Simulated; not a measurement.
# Monolayer PbIF: surface electronic structure, part 4 of 5

How far below the vacuum do the levels of monolayer PbIF lie, and where along the normal do they sit?

DFT, r2SCAN, plane-wave PAW, default files, scalar-relativistic (the session's first sound run).

So far, ionisation potential, upper face (eV): step 3 (relaxing the atoms, r2SCAN) 6.89; step 4 (layer-resolved bands, DOS and potential, r2SCAN) 6.89; step 5 (with spin–orbit coupling, r2SCAN spin-orbit) 6.63; step 6 (core levels by total-energy differences, r2SCAN) 6.89.

### 7. With PBEsol

This step: DFT, PBEsol, plane-wave PAW, default files, scalar-relativistic.

The run is repeated with PBEsol on the same cell, to see how much the levels hang on the functional.

input.yaml

```yaml
crystal:
  lattice:
    - [4.2374, 0.0, 0.0]
    - [0.0, 4.2374, 0.0]
    - [0.0, 0.0, 20.931728]
  atoms:
    - { symbol: I, position: [0.0, 0.5, 0.6432577529] }
    - { symbol: Pb, position: [0.5, 0.0, 0.5680768296] }
    - { symbol: F, position: [0.5, 0.5, 0.5] }
    - { symbol: F, position: [0.0, 0.0, 0.5] }
    - { symbol: Pb, position: [0.0, 0.5, 0.4319231704] }
    - { symbol: I, position: [0.5, 0.0, 0.3567422471] }
kpoints:
  mp_grid: { grid: [6, 6, 1] }
scf:
  occupations: { method: fermi_dirac, width: 0.02 }
  n_extra_bands: 11
hamiltonian:
  xc: pbesol
  pseudopotentials: { kind: paw }
output:
  forces: true
  write_potential: true
  volumetric_format: []
  eigenstates:
    kpoints:
      - [0.5, 0.5, 0.0]
      - [0.475, 0.475, 0.0]
      - [0.45, 0.45, 0.0]
      - [0.425, 0.425, 0.0]
      - [0.4, 0.4, 0.0]
      - [0.375, 0.375, 0.0]
      # [... 40 more points ...]
      - [0.5, 0.42857143, 0.0]
      - [0.5, 0.46428571, 0.0]
    e_range: [-8.0, 6.0]
    unfold:
      supercell_matrix: [[1, 0, 0], [0, 1, 0], [0, 0, 1]]
      layers:
        axis: 3
        edges: [0.165645, 0.447033, 0.447133, 0.552866, 0.552966, 0.834355]
```

Run with:

```
> dft run input.yaml --threads 4 --pin off --max-ram 12288MiB --backend cpu --events-out ev --progress --plain --runs-dir out
```

Numbers of over 12 decimals in the logs are rounded to 6 here.

Output:

```text
[...]
Crystal: 6 atoms, lattice volume = 375.841 Å³
Basis set: ecut = 420 eV, 7277 PW (Γ), exchange–correlation on 60×60×288 points (8 copies of the dense FFT grid, shifted against one another)
Bands: 49, of which v1, the nominal top of the filled ones, is band 38 counted from 1 (37 counted from 0)
Symmetry: 16 space group operations
[...]
k-points: 10 of 36
[...]
SCF iter   1: F=—  HF=-39978.565758 eV  |F-HF|=—  |Δ(HF+E_count)|=         —  Δρ=5.47e-3  dr2=1.26e-1  ethr=1.77e-3  ⟨swp⟩=9.2  Hψ=2509  notcnv=0  defer=6
[...]
SCF iter   8: F=-39978.537499 eV  HF=-39978.537499 eV  |F-HF|=7.83e-9  |Δ(HF+E_count)|=   4.11e-7  Δρ=1.03e-6  dr2=3.76e-9  ethr=1.26e-10  ⟨swp⟩=12.7  Hψ=3450  notcnv=0
SCF 1 converged in 8 iterations: F = -39978.537499 eV  dr2 = 3.76e-9
[...]
SCF converged after 8 iterations
an eigenvalue changed by more than its tolerance at an iteration that met the thresholds in force, so the SCF went on 1 time: the last check found none over its tolerance
Free energy (F): -39978.537499 eV
[...]
Internal energy: -39978.537499 eV  (E = F + TS)
E sigma→0 (E₀):  -39978.537499 eV
Fermi energy:    -0.002930 eV
[...]
--- Forces (eV/Å), atoms counted from 1 ---
  atom   1  I      0.00000000     0.00000000    -0.10129258
  atom   2  Pb     0.00000000     0.00000000     0.04669544
  atom   3  F      0.00000000     0.00000000     0.00000000
  atom   4  F      0.00000000     0.00000000    -0.00000000
  atom   5  Pb     0.00000000     0.00000000    -0.04669544
  atom   6  I      0.00000000     0.00000000     0.10129258
  max |Σ_I F_I| component: 3.94e-28 eV/Å
--- Band table (eV; the first three rows and the last of 10) ---
  k-point 0: bands = [... 34 lower, -1.7009, -1.5508, -1.5508, -1.5388, 1.0879, 2.4115, 4.1773, 4.1773, ... 7 higher]
  k-point 1: bands = [... 34 lower, -1.5801, -1.4574, -1.4266, -1.2680, 1.7098, 2.6534, 3.5090, 3.9825, ... 7 higher]
  k-point 2: bands = [... 34 lower, -1.4799, -1.4299, -1.3064, -1.2464, 2.6176, 2.8264, 2.9040, 3.5350, ... 7 higher]
  k-point 9: bands = [... 34 lower, -2.8263, -2.8263, -1.5545, -1.5545, 2.3937, 2.3937, 2.8977, 2.8977, ... 7 higher]
```

The job ended after 16 s (4 threads of Arm Neoverse V1, shared host; peak memory 0.94 GiB; 62 s of CPU time).

Numbers from this step:

```
free energy                                                         : -39978.5375 eV
Fermi energy                                                        : -0.002930 eV
gap on the k-mesh                                                   : 2.223 eV
ionisation potential, upper face                                    : 6.631 eV
upper vacuum level less the lowest empty level (Kohn–Sham affinity) : 4.409 eV
ionisation potential, lower face                                    : 6.631 eV
```

A(k,E), total over k along the path and E. Zero: valence-band maximum.

Values in eV⁻¹, 12 rows by 16 columns, each cell a mean:
```
2.2 2.0 2.1 3.9 3.2 1.3 0.6 1.1 2.1 2.4 3.2 3.4 2.2 2.1 2.6 2.2
3.2 2.0 1.6 0.6 1.1 1.0 1.0 1.0 1.3 2.6 2.1 2.1 2.0 1.3 1.5 3.2
0.2 0.9 1.0 0.7 0.5 0.9 0.7 0.9 0.8 0.1 0.1 0.1 0.2 0.8 0.6 0.2
0.1 0.1 0.1 0.1 0.1 0.1 0.4 0.2 0.1 0.1 0.1 0.1 0.1 0.1 0.1 0.1
0.1 0.1 0.1 0.1 0.2 0.2 0.2 0.2 0.2 0.2 0.2 0.2 0.1 0.1 0.1 0.1
1.9 1.8 1.8 2.3 2.4 3.8 5.1 4.4 3.8 3.8 3.7 3.6 2.7 1.8 1.8 1.9
1.5 2.6 3.4 3.4 3.3 2.0 0.8 1.4 2.0 1.9 2.0 2.1 3.1 3.9 2.7 1.6
2.6 1.6 0.8 0.3 0.6 1.0 1.0 1.0 0.6 0.2 0.2 0.2 0.2 0.3 1.5 2.6
3.7 3.6 3.2 2.7 2.7 2.8 2.8 2.8 3.0 2.8 2.2 2.0 2.6 3.5 3.7 3.7
1.9 2.0 2.2 2.4 2.2 1.8 1.7 1.8 2.1 2.8 3.5 3.7 3.1 2.2 2.0 1.9
0.2 0.3 0.5 0.6 0.6 0.5 0.5 0.5 0.3 0.2 0.2 0.1 0.2 0.3 0.2 0.2
0.0 0.0 0.0 0.1 0.4 0.9 0.9 0.9 0.6 0.1 0.0 0.0 0.0 0.0 0.0 0.0
```
Columns: k along the path (Å⁻¹) from 0 to 2.53; rows upwards: E (eV) from -6.57 to 5.11.

Peaks of A(k,E) at the labelled points: for each region the eleven nearest the zero at most, each over 6 % of that point's highest, and the highest may be left out; weight and spread sum the levels within three half widths or 0.3 eV, so near peaks share levels. Peaks of the spectral function, the first 40 of 73 rows:

| point | weight on | E (eV) | A (1/eV) | weight near the peak | rms spread of levels (eV) |
| --- | --- | --- | --- | --- | --- |
| M | total | -4.43 | 8.044 | 2 | 0 |
| M | total | -3.29 | 8.852 | 4 | 0.116 |
| M | total | -3.05 | 8.917 | 4 | 0.116 |
| M | total | -2.23 | 8.184 | 2 | 0 |
| M | total | -1.69 | 8.2 | 2 | 0 |
| M | total | -0.43 | 7.943 | 2 | 0 |
| M | total | 3.53 | 8.174 | 2 | 0 |
| M | total | 4.03 | 8.214 | 2 | 0 |
| M | total | 5.01 | 8.032 | 2 | 0 |
| M | top | -4.43 | 0.947 | 0.233 | 0 |
| M | top | -3.29 | 1.726 | 0.434 | 0.034 |
| M | top | -2.23 | 3.864 | 0.959 | 0 |
| M | top | -1.69 | 3.448 | 0.843 | 0 |
| M | top | -0.43 | 3.796 | 0.958 | 0 |
| M | top | 3.53 | 2.982 | 0.734 | 0 |
| M | top | 4.03 | 2.243 | 0.54 | 0 |
| M | top | 5.01 | 3.092 | 0.772 | 0 |
| M | middle | -4.43 | 6.146 | 1.532 | 0 |
| M | middle | -3.29 | 5.399 | 3.131 | 0.112 |
| M | middle | -3.05 | 8.375 | 3.131 | 0.112 |
| M | middle | -1.69 | 1.302 | 0.314 | 0 |
| M | middle | 3.53 | 2.203 | 0.53 | 0 |
| M | middle | 4.03 | 3.725 | 0.92 | 0 |
| M | middle | 5.01 | 1.841 | 0.455 | 0 |
| Γ | total | -4.61 | 7.927 | 2 | 0 |
| Γ | total | -3.47 | 5.224 | 3 | 0.093 |
| Γ | total | -3.29 | 8.618 | 3 | 0.093 |
| Γ | total | -2.49 | 4.102 | 1 | 0 |
| Γ | total | -0.57 | 14.09 | 6 | 0.082 |
| Γ | total | -0.43 | 14.21 | 6 | 0.082 |
| Γ | total | 2.23 | 3.983 | 1 | 0 |
| Γ | total | 3.55 | 4.026 | 1 | 0 |
| Γ | top | -6.23 | 1.371 | 0.344 | 0 |
| Γ | top | -2.49 | 0.563 | 0.137 | 0 |
| Γ | top | -0.57 | 6.759 | 2.882 | 0.082 |
| Γ | top | -0.43 | 6.822 | 2.882 | 0.082 |
| Γ | top | 2.23 | 1.102 | 0.275 | 0 |
| Γ | top | 3.55 | 1.173 | 0.29 | 0 |
| Γ | middle | -6.23 | 1.26 | 0.31 | 0 |
| Γ | middle | -4.61 | 7.318 | 1.85 | 0 |

From the valence-band maximum. The planar mean, electrostatic potential by z:

z (Å), planar mean, electrostatic potential (eV) and a bar from the least value:
```
      0.0       6.63 ##############################
      0.5       6.63 ##############################
      1.0       6.63 ##############################
      1.5       6.63 ##############################
      2.0       6.63 ##############################
      2.5       6.63 ##############################
      3.0       6.63 ##############################
      3.5       6.63 ##############################
      4.0       6.63 ##############################
      4.5       6.62 ##############################
      5.0       6.60 ##############################
      5.5       6.49 ##############################
      6.0       6.01 ############################
      6.5       3.89 ######################
      7.0       0.93 ##############
      7.5       0.54 #############
      8.0      -1.52 ########
      8.5      -3.83 #
      9.0      -4.28 
      9.5      -2.76 ####
     10.0      -0.78 ##########
     10.5      -2.70 ####
     11.0      -0.55 ##########
     11.5      -3.19 ###
     12.0      -4.31 
     12.5      -3.66 ##
     13.0      -1.21 #########
     13.5       0.69 ##############
     14.0       1.13 ###############
     14.5       4.38 ########################
     15.0       6.13 #############################
     15.5       6.52 ##############################
     16.0       6.61 ##############################
     16.5       6.63 ##############################
     17.0       6.63 ##############################
     17.5       6.63 ##############################
     18.0       6.63 ##############################
     18.5       6.63 ##############################
     19.0       6.63 ##############################
     19.5       6.63 ##############################
     20.0       6.63 ##############################
     20.5       6.63 ##############################
```

Levels are drawn here with a half width of 0.08 eV, so heights of A(k,E) don't compare between steps with other widths.

The two runs compared:

| quantity | this run | base run | difference |
| --- | --- | --- | --- |
| ionisation potential, upper face (eV) | 6.6311 | 6.8884 | -0.257 |
| upper vacuum level less the lowest empty level (Kohn–Sham affinity) (eV) | 4.4085 | 4.1966 | 0.212 |
| gap on the k-mesh (eV) | 2.2225 | 2.6918 | -0.469 |

One result that differs is the gap on the k-mesh, 2.22 eV against 2.69 eV.

### 8. Maps in the surface zone

This step: DFT, r2SCAN, plane-wave PAW, default files, scalar-relativistic.

Analysers record intensity over the zone at fixed energy, so the same weights are taken on a square grid of wave vectors.

input.yaml, the sections that differ from step 7:

```yaml
hamiltonian:
  xc: r2scan
  pseudopotentials: { kind: paw }
output:
  forces: true
  write_potential: true
  volumetric_format: []
  eigenstates:
    kpoints:
      - [0.3802235, 0.3802235, 0.0]
      - [0.4576956, 0.3802235, 0.0]
      - [-0.4648324, 0.3802235, 0.0]
      - [-0.3873603, 0.3802235, 0.0]
      - [-0.3098883, 0.3802235, 0.0]
      - [-0.2324162, 0.3802235, 0.0]
      # [... 37 more points ...]
      - [0.0, -0.0774721, 0.0]
      - [0.0, 0.0, 0.0]
    e_range: [-3.0, 1.5]
    unfold:
      supercell_matrix: [[1, 0, 0], [0, 1, 0], [0, 0, 1]]
      layers:
        axis: 3
        edges: [0.165645, 0.447033, 0.447133, 0.552866, 0.552966, 0.834355]
# crystal, kpoints, scf: as in step 7
```

Output:

```text
[...]
Crystal: 6 atoms, lattice volume = 375.841 Å³
Basis set: ecut = 500 eV, 9541 PW (Γ), exchange–correlation on 128×128×640 points (64 copies of the dense FFT grid, shifted against one another)
Bands: 49, of which v1, the nominal top of the filled ones, is band 38 counted from 1 (37 counted from 0)
Symmetry: 16 space group operations
[...]
k-points: 10 of 36
[...]
SCF iter   1: F=—  HF=-40521.387613 eV  |F-HF|=—  |Δ(HF+E_count)|=         —  Δρ=4.61e-3  dr2=8.85e-2  dr2_τ=6.33e-2  ethr=1.77e-3  ⟨swp⟩=9.0  Hψ=2492  notcnv=0  defer=6
[...]
SCF iter   8: F=-40521.412532 eV  HF=-40521.412532 eV  |F-HF|=1.40e-8  |Δ(HF+E_count)|=   2.13e-7  Δρ=1.38e-6  dr2=7.54e-9  dr2_τ=6.35e-10  ethr=1.32e-10  ⟨swp⟩=20.6  Hψ=4271  notcnv=0
SCF 1 converged in 8 iterations: F = -40521.412532 eV  dr2 = 7.54e-9
[...]
SCF converged after 8 iterations
Free energy (F): -40521.412532 eV
[...]
Internal energy: -40521.412532 eV  (E = F + TS)
E sigma→0 (E₀):  -40521.412532 eV
Fermi energy:    0.021504 eV
[...]
--- Forces (eV/Å), atoms counted from 1 ---
  atom   1  I      0.00000000     0.00000000     0.03675870
  atom   2  Pb     0.00000000     0.00000000     0.02563291
  atom   3  F      0.00000000     0.00000000     0.00000000
  atom   4  F      0.00000000     0.00000000     0.00000000
  atom   5  Pb     0.00000000     0.00000000    -0.02563291
  atom   6  I      0.00000000     0.00000000    -0.03675870
  max |Σ_I F_I| component: 5.88e-29 eV/Å
--- Band table (eV; the first three rows and the last of 10) ---
  k-point 0: bands = [... 34 lower, -1.9331, -1.7981, -1.7981, -1.7680, 1.3522, 2.7339, 4.4737, 4.4737, ... 7 higher]
  k-point 1: bands = [... 34 lower, -1.8133, -1.7032, -1.6350, -1.4822, 1.9540, 2.9697, 3.8354, 4.2674, ... 7 higher]
  k-point 2: bands = [... 34 lower, -1.6945, -1.6409, -1.5444, -1.4907, 2.9446, 3.0569, 3.2528, 3.7968, ... 7 higher]
  k-point 9: bands = [... 34 lower, -3.1071, -3.1071, -1.8124, -1.8124, 2.6638, 2.6638, 3.1062, 3.1062, ... 7 higher]
```

Run time: 29 s. Hardware: 4 threads; peak memory 1.5 GiB.

Numbers from this step:

| Quantity | Value |
| --- | --- |
| free energy | -40521.4125 eV |
| Fermi energy | 0.02150 eV |
| gap on the k-mesh | 2.692 eV |
| ionisation potential, upper face | 6.888 eV |
| upper vacuum level less the lowest empty level (Kohn–Sham affinity) | 4.197 eV |
| ionisation potential, lower face | 6.888 eV |

A(k, E = -0.30 eV), top over kx and ky. Zero: valence-band maximum; centre [0, 0, 0]; axes [1, 0, 0], [0, 1, 0].

Values in eV⁻¹, 12 rows by 16 columns, each cell a mean:
```
0.42 0.54 0.52 0.40 0.34 0.69 1.65 1.88 1.88 1.65 0.69 0.34 0.40 0.52 0.54 0.42
0.49 0.69 0.66 0.46 0.33 0.45 1.14 1.27 1.27 1.14 0.45 0.33 0.46 0.66 0.69 0.49
0.40 0.49 0.48 0.39 0.41 0.86 1.70 2.09 2.09 1.70 0.86 0.41 0.39 0.48 0.49 0.40
0.36 0.32 0.33 0.49 1.09 1.44 1.44 2.81 2.81 1.44 1.44 1.09 0.49 0.33 0.32 0.36
1.25 0.69 0.77 1.33 1.61 0.77 0.81 2.22 2.22 0.81 0.77 1.61 1.33 0.77 0.69 1.25
2.14 1.40 1.50 2.23 2.57 2.07 2.05 2.50 2.50 2.05 2.07 2.57 2.23 1.50 1.40 2.14
2.14 1.40 1.50 2.23 2.57 2.07 2.05 2.50 2.50 2.05 2.07 2.57 2.23 1.50 1.40 2.14
1.25 0.69 0.77 1.33 1.61 0.77 0.81 2.22 2.22 0.81 0.77 1.61 1.33 0.77 0.69 1.25
0.36 0.32 0.33 0.49 1.09 1.44 1.44 2.81 2.81 1.44 1.44 1.09 0.49 0.33 0.32 0.36
0.40 0.49 0.48 0.39 0.41 0.86 1.70 2.09 2.09 1.70 0.86 0.41 0.39 0.48 0.49 0.40
0.49 0.69 0.66 0.46 0.33 0.45 1.14 1.27 1.27 1.14 0.45 0.33 0.46 0.66 0.69 0.49
0.42 0.54 0.52 0.40 0.34 0.69 1.65 1.88 1.88 1.65 0.69 0.34 0.40 0.52 0.54 0.42
```
Columns: kx (Å⁻¹) from -0.919 to 0.919; rows upwards: ky (Å⁻¹) from -0.919 to 0.919.

A(k, E = -0.80 eV), top over kx and ky. Zero: valence-band maximum; centre [0, 0, 0]; axes [1, 0, 0], [0, 1, 0].

Ten even steps from '0' (0.28 eV⁻¹) to '9' (3.89 eV⁻¹):
```
10003931013930001
00001473337410000
00001384348310000
00003931013930000
31138550005583113
94395451015459349
37835574247553873
13410147674101431
03300026262000330
13410147674101431
37835574247553873
94395451015459349
31138550005583113
00003931013930000
00001384348310000
00001473337410000
10003931013930001
```
Columns: kx (Å⁻¹) from -0.919 to 0.919; rows upwards: ky (Å⁻¹) from -0.919 to 0.919.

Levels are drawn here with a half width of 0.1 eV, so heights of A(k,E) don't compare between steps with other widths.

In the map at -0.30 eV the intensity peaks 0.46 Å⁻¹ from the map's centre (the map runs past the first zone), and 36 % of the points pass 30 % of that peak; the grid step of 0.11 Å⁻¹ is coarse against sharp contours.

[end of part 4 of 5]

[Logs are printed without paths, hosts, clocks, repeated set-up lines and the standing remarks that a program may print on its own settings, such as how far it seeks lower states.]

[Hosts, paths, dates, database ids (printed as entryN), source tags and the programs' standing remarks are cut or masked in the printed files.]

[Maps of the electrostatic potential energy from the program leave out the sawtooth potential of an applied field or a dipole correction, so their vacuum need not be flat; work functions include it.]
